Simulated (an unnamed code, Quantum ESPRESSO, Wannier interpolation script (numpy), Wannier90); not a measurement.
# CrSe2: Hall conductivities by two programs, part 2 of 2

Aim: run one cell of CrSe2 through two programs and see how far the Hall conductivities agree.

unnamed code, and Quantum ESPRESSO with Wannier90; PBE, plane waves, spinors with spin–orbit coupling; Wannier interpolation.

So far. Step 4 (Sums over the zone): On the meshes from coarse to fine the spin Hall component z:xy at 300 K reads 191, 181 and 183 (hbar/e) S/cm. The last step changes it by about 1 %, so at the Fermi energy the sum has settled for this model. Step 5 (The state with spin–orbit coupling, Quantum ESPRESSO): The run ends ferromagnetic, in the typed pattern.

### 7. Overlaps, projections and spin matrices

Level of this step: PBE plane-wave DFT on spinors with spin-orbit coupling, PseudoDojo norm-conserving fully relativistic potentials; Wannier functions (Quantum ESPRESSO).

Overlaps between neighbouring points give spreads and the position operator; the spin matrices serve the spin current.

pw2wan.in reads:

```
&inputpp
  outdir = './tmp', prefix = 'w', seedname = 'w'
  write_mmn = .true., write_amn = .true., write_spn = .true., spn_formatted = .true., write_uHu = .true.
/
```

Launch:

```
OMP_NUM_THREADS=1 mpirun -n 4 pw2wannier90.x -in pw2wan.in > pw2wannier90.out
```

The program printed:

```text
[excerpt: banner, timings and solver notes left out]
[banner, memory and clock lines left out]
     Reading nscf_save data
     ./tmp/w.save/
     IMPORTANT: XC functional enforced from input :
     Exchange-correlation= PBE
                           (   1   4   3   4   0   0   0)
     Any further DFT definition will be discarded
     Please, verify this is what you really want
     Reading collected, re-writing distributed wavefunctions
      Spin CASE ( non-collinear )
  Wannier mode is: standalone
  -----------------
  *** Reading nnkp
  -----------------
[...]
0.000000    0.000000    0.000000  0  1  1    1.000000
    0.000000    0.000000    0.000000  2  1  1    1.000000
[... cut ...]
  ---------------
  Number of local k points =       75
  MMN calculated
  ------------------
  *** Compute  Spin
  ------------------
  Number of local k points =       75
  SPIN calculated
  ----------------
  *** Compute Orb
  ----------------
  *** Compute  uHu
  Number of local k points =       75
  uHu calculated
  *** SHC terms are not computed
  ----------------
  *** Write bands
  ----------------
  *** Plot info is not printed
  *** Parity info is not printed
  ------------
  *** Stop pp
  ------------
     Internal routines:
     Internal routines:
```

### 8. Wannier90

Wannier90 first disentangles the subspace, then fixes the gauge.

w.win reads:

```
num_wann = 28
num_bands = 44
exclude_bands = 1-28
dis_win_max = 22.75
dis_froz_max = 13.09
dis_num_iter = 200
dis_conv_tol = 1e-7
dis_mix_ratio = 0.8
num_iter = 200
conv_tol = 1e-6
conv_window = 4
num_print_cycles = 50
guiding_centres = true
spinors = true
spn_formatted = true
write_u_matrices = true
begin projections
f=0.000000,0.000000,0.000000:s;d
f=0.666667,0.333333,0.752851:s;p
f=0.333333,0.666667,0.247149:s;p
end projections
begin unit_cell_cart
ang
 3.52806580 0.00000000 0.00000000
 -1.76403290 3.05539461 0.00000000
 0.00000000 0.00000000 5.77302686
end unit_cell_cart
begin atoms_frac
Cr 0.00000000 0.00000000 0.00000000
Se 0.66666667 0.33333333 0.75285101
Se 0.33333333 0.66666667 0.24714899
end atoms_frac
mp_grid = 5 5 3
begin kpoints
 0.0000000000 0.0000000000 0.0000000000
 0.0000000000 0.0000000000 0.3333333333
 0.0000000000 0.0000000000 0.6666666667
 ... (the rest of the uniform mesh)
end kpoints
```

Launch:

```
OMP_NUM_THREADS=1 mpirun -n 4 wannier90.x w > wannier90.out
```

The program printed:

```text
[excerpt: banners, tables of k-points and intermediate centres left out]
                                    SYSTEM
                                    ------
                              Lattice Vectors (Ang)
                    a_1     3.528066   0.000000   0.000000
                    a_2    -1.764033   3.055395   0.000000
                    a_3     0.000000   0.000000   5.773027
                   Unit Cell Volume:      62.23111  (Ang^3)
                        Reciprocal-Space Vectors (Ang^-1)
                    b_1     1.780915   1.028212  -0.000000
[...]
 All done: wannier90 exiting
```

Numbers from this step:

```yaml
gauge_invariant_spread: 33.19 Å²
diagonal_spread: 0.01506 Å²
off_diagonal_spread: 5.849 Å²
total_spread: 39.06 Å²
```

Interpolated by postw90 (geninterp) along a path through the zone, the model misses the run's bands near the Fermi energy by 15 meV r.m.s. (100 meV at most).

### 9. Sums over the zone

The same sums are made on Wannier90's model.

A script takes Wannier90's subspace and gauge as they are, with no iterations of its own, and reads the exact spin matrices. Pairs of states closer than 0.02 eV are damped in the spin and orbital sums (the key broadening serves the optics alone). Meshes are rounded to multiples of the Wannier mesh, and the results are averaged over the point group, which imposes its zeros and equalities. Vectors are given as (σ_yz, σ_zx, σ_xy). The axis is that of the majority spin, which the programs print as a positive magnetization (up less down electrons); the magnetic moment of electrons points against their spin, so papers that count along it give the other sign.

berry.in reads:

```
seed = w
model = wannier90
reduce_mesh = true
fermi_energy = 10.09464
temperature = 300
threads = 4
electrons = 18
moments = -0.000 0.000 2.470  0.000 -0.000 -0.187  0.000 -0.000 -0.187
meshes = 30 30 18  65 65 39  100 100 60
outer_window = -4.17 22.75
frozen_window = -4.17 13.09
broadening = 0.2
plane = -0.0 -0.5 -0.5  0 1 0  0 0 1
plane_points = 61
node_window = 0.2
node_mesh = 14
```

Launch:

```
python berry.py berry.in
```

The program printed:

```text
Wannier interpolation of Berry-phase quantities

 bands 44, functions 28, k-points 75 (5 5 3), neighbours 8
 states in the outer window: 38 to 43; frozen: 23 to 25
 subspace: Omega_I = 33.1939 A^2 [...]; least singular value of the projections 2.84e-01; [...]; share on the trial orbitals 0.9796
 total spread 39.0577 A^2
   n      centre (A)                     spread (A^2)
   1    0.0000    0.0000    0.0000     3.7804
   2    0.0000    0.0000    0.0000     4.1992
   3    0.0000    0.0000    0.0000     0.7311
   4    0.0000    0.0000    0.0000     1.0273
   5    0.0000    0.0000    0.0000     0.7692
   6    0.0000    0.0000    0.0000     0.8635
[...]
sums are averaged over 12 operations of the point group (6 with time reversal)
 Fermi level of the model for 18 electrons at 300 K: 10.1063 eV (+12 meV from the typed one)
 model ready after 4 s

 anomalous Hall conductivity at the Fermi level (S/cm)
   mesh            T = 0: yz          zx          xy    |  T: yz          zx          xy       seconds   points summed
   30   30   18          0.0         0.0       236.6  |         0.0         0.0       235.0       5.5     16200
   65   65   39          0.0         0.0       237.5  |         0.0         0.0       234.2       5.9     17325
  100  100   60          0.0         0.0       228.1  |         0.0         0.0       237.7      19.6     58575
 mesh 30 30 18: spin Hall z:xy x:yz y:zx     205.9       0.7      36.0; orbital     418.6     522.7     825.0; Nernst   0.000   0.000   0.778
 mesh 65 65 39: spin Hall z:xy x:yz y:zx     206.8      -6.7      40.0; orbital     409.8     533.8     845.2; Nernst   0.000   0.000   0.598
 mesh 100 100 60: spin Hall z:xy x:yz y:zx     208.6      -1.0      39.6; orbital     409.0     533.4     841.2; Nernst   0.000   0.000   0.698
 largest part removed by the averaging on the shifted mesh 30 30 18 (noise of model and mesh): ahc 16, shc 29, ohc 31

 at the Fermi level, T = 300 K: states below 18.000, density of states 1.844 /eV a cell
 anomalous Nernst conductivity yz zx xy (A/(m K)):     0.000     0.000     0.698
 plasma energies xx yy zz (eV):    3.635    3.635    2.748
 spin moment of the model (muB):    0.000    0.000    2.243
 orbital moment about the atoms (muB):   0.0000   0.0000  -0.0254
 spin Hall conductivity ((hbar/e) S/cm); rows current, columns field
   x        48.4        0.0        0.0
             0.0      -48.4       -1.0
             0.0      -39.6        0.0
   y         0.0      -48.4        1.0
           -48.4        0.0        0.0
            39.6        0.0        0.0
   z         0.0      208.6        0.0
          -208.6        0.0        0.0
             0.0        0.0        0.0
 orbital (atom-centred) Hall conductivity ((hbar/e) S/cm); rows current, columns field
   x        45.4        0.0        0.0
             0.0      -45.4      533.4
             0.0     -841.2        0.0
   y         0.0      -45.4     -533.4
           -45.4        0.0        0.0
           841.2        0.0        0.0
   z         0.0      409.0        0.0
          -409.0        0.0        0.0
             0.0        0.0        0.0
[...]
curvature map on 61 x 61 points: largest |Omega| x y z (A^2)       39.8      972.9      675.1

 touching points of neighbouring bands within 0.2 eV: 9 found (2 s; the search isn't exhaustive)
    k (fractional)              lower band  E-EF (eV)  Chern number
  -0.0001  -0.2073   0.0876       17      -0.067       -1
   0.1153  -0.1051   0.1664       16       0.159       -1
  -0.2073   0.2073   0.0870       17      -0.067       -1
  -0.1140   0.1041  -0.1649       16       0.166       +1
  -0.2072  -0.0002  -0.0863       17      -0.065       +1
  -0.0864   0.0060  -0.1943       16       0.143       +1
   0.0854  -0.0058   0.1937       16       0.150       -1
   0.2072   0.0002   0.0863       17      -0.065       -1
   0.2073  -0.2073  -0.0870       17      -0.067       +1

 done after 41 s
```

Run time: 41 s. Hardware: 4 threads; peak memory 0.31 GiB; 2.4 min of CPU time.

The model follows the run's bands within 1.5 eV of the Fermi energy to 15 meV r.m.s. and 100 meV at worst, inside the 50 and 400 meV that were set as limits.

On the meshes from coarse to fine the Hall conductivity along the spin axis at 300 K reads 235, 234 and 238 S/cm. The last step changes it by about 1 %, so at the Fermi energy the sum has settled for this model.

On the meshes from coarse to fine the spin Hall component z:xy at 300 K reads 206, 207 and 209 (hbar/e) S/cm. The last step changes it by under 1 %, so at the Fermi energy the sum has settled for this model.

### 10. The two chains compared

Potentials: norm-conserving in the unnamed code, norm-conserving in Quantum ESPRESSO (the same PseudoDojo files). Cutoffs 1020 and 1088.5 eV, self-consistent meshes 7×7×4 and 7×7×4, smearing 0.05 and 0.05 eV.

```
                                              quantity  unnamed  Quantum ESPRESSO
          Hall conductivity along the spin axis (S/cm)      231               238
                spin Hall conductivity ((hbar/e) S/cm)      183               209
miss along the path near the Fermi energy, r.m.s. (eV)  0.01233            0.0153
```

The runs together. Table of anomalous Hall conductivity by shift of the Fermi energy, zero at the neutral filling:

```
shift of the Fermi energy (eV)  unnamed (S/cm)  Quantum ESPRESSO (S/cm)
                         -1.50           -190                     -219
                         -1.40            -39                     -121
                         -1.35            136                     54.2
                         -1.25            463                      419
                         -1.20            596                      582
                         -1.10            926                      876
                         -1.00           1597                     1568
                         -0.95           1391                     1372
                         -0.85            636                      626
                         -0.75            285                      286
                         -0.70            265                      277
                         -0.60            348                      378
                         -0.55            338                      363
                         -0.45            314                      302
                         -0.35            350                      331
                         -0.30            358                      377
                         -0.20            352                      380
                         -0.10            342                      362
                         -0.05            279                      290
                          0.00            231                      238
                          0.05            190                      194
                          0.10            156                      148
                          0.20           69.2                       54
                          0.30          -15.3                     -7.4
                          0.35            0.1                      5.4
                          0.45           79.5                     81.4
                          0.55          -95.5                    -88.2
                          0.60           -221                     -207
                          0.70           -424                     -398
                          0.75           -440                     -416
                          0.85           -320                     -319
                          0.95          -78.5                    -83.8
                          1.00          -16.2                    -17.5
                          1.10           -1.9                     -1.5
                          1.20           -2.9                     -2.4
                          1.25           -3.5                     -2.9
                          1.35           -6.7                     -4.9
                          1.40          -16.8                    -13.2
                          1.50            4.7                      9.1
```

### 11. A check by hand

The volume an atom is 20.74 Å³, and its cube root, d = 2.75 Å, serves as a length scale. One conductance quantum over that length gives (e²/h)/d = 3.874×10⁻⁵ S / 2.75×10⁻⁸ cm = 1409 S/cm. The computed 238 S/cm is 0.17 of that. For a sample with a resistivity of 50 μΩ cm (σ = 2×10⁴ S/cm, a value assumed for the example) the Hall angle would be 238/20000 = 1.2 %.

### 12. What came out

```
Hall conductivity along the spin axis, unnamed          : 231 S/cm
Hall conductivity along the spin axis, Quantum ESPRESSO : 238 S/cm
spin Hall conductivity, unnamed                         : 183 (hbar/e) S/cm
spin Hall conductivity, Quantum ESPRESSO                : 209 (hbar/e) S/cm
```

What this shows: The Hall conductivities, 231 and 238, differ by 2.9 % of the larger. The spin Hall conductivities, 183 and 209, differ by 12 % of the larger. A shift of the Fermi energy by ±0.1 eV moves the largest component of the unnamed-code model between 156 and 342 S/cm, so doping, disorder or another functional can change it much. Leaving out the off-diagonal position elements (the tight-binding limit) moves the Hall vector by 0.94 %. Over the scan the two curves (xy) lie furthest apart at a shift of -1.35 eV (136 against 54.2), which is 5.2 % of the larger curve's peak. Both models are summed by one script on like meshes, so this tests the states and the Wannier functions, not the sum. The spin operators differ too: projected for the unnamed code, exact for Quantum ESPRESSO. postw90, at 0 K, on coarse meshes and at the typed Fermi energy, gives a Hall vector of (-3, -7, 237) S/cm on 25×25×15 and a spin Hall component z:xy of 216 on 25×25×15; sums at 0 K on such meshes scatter, so these are rough checks. The self-consistent runs give net moments of 2.20 and 2.20 μB a cell. In the results only the spin Hall component with the spin along the moments is given; where spin–orbit splittings are small, it also hangs on the damping of close pairs (0.02 eV here). Only the intrinsic part is computed; wherever there are carriers, scattering adds side-jump and skew parts of either sign. The typed magnetic state was kept; it was not shown to be the lowest, and a real sample may order otherwise. The cell comes from a database of computed structures and need not be a phase that has been made.

[Logs and program files are shortened in this print: banners, set-up blocks, solver, clock and traceback lines can be left out without a mark of their own.]

[Logs are printed without paths, hosts, clocks, repeated set-up lines and the standing remarks that a program may print on its own settings, such as how far it seeks lower states.]

[Hosts, paths, dates, database ids (printed as entryN), source tags and the programs' standing remarks are cut or masked in the printed files.]

[Where a cell is said to come from a database of computed structures, the database is the Materials Project.]

[Lattice constants of own cells that a recipe calls measured were typed without a cited source.]

[This study's Quantum ESPRESSO runs used version 7.5.]
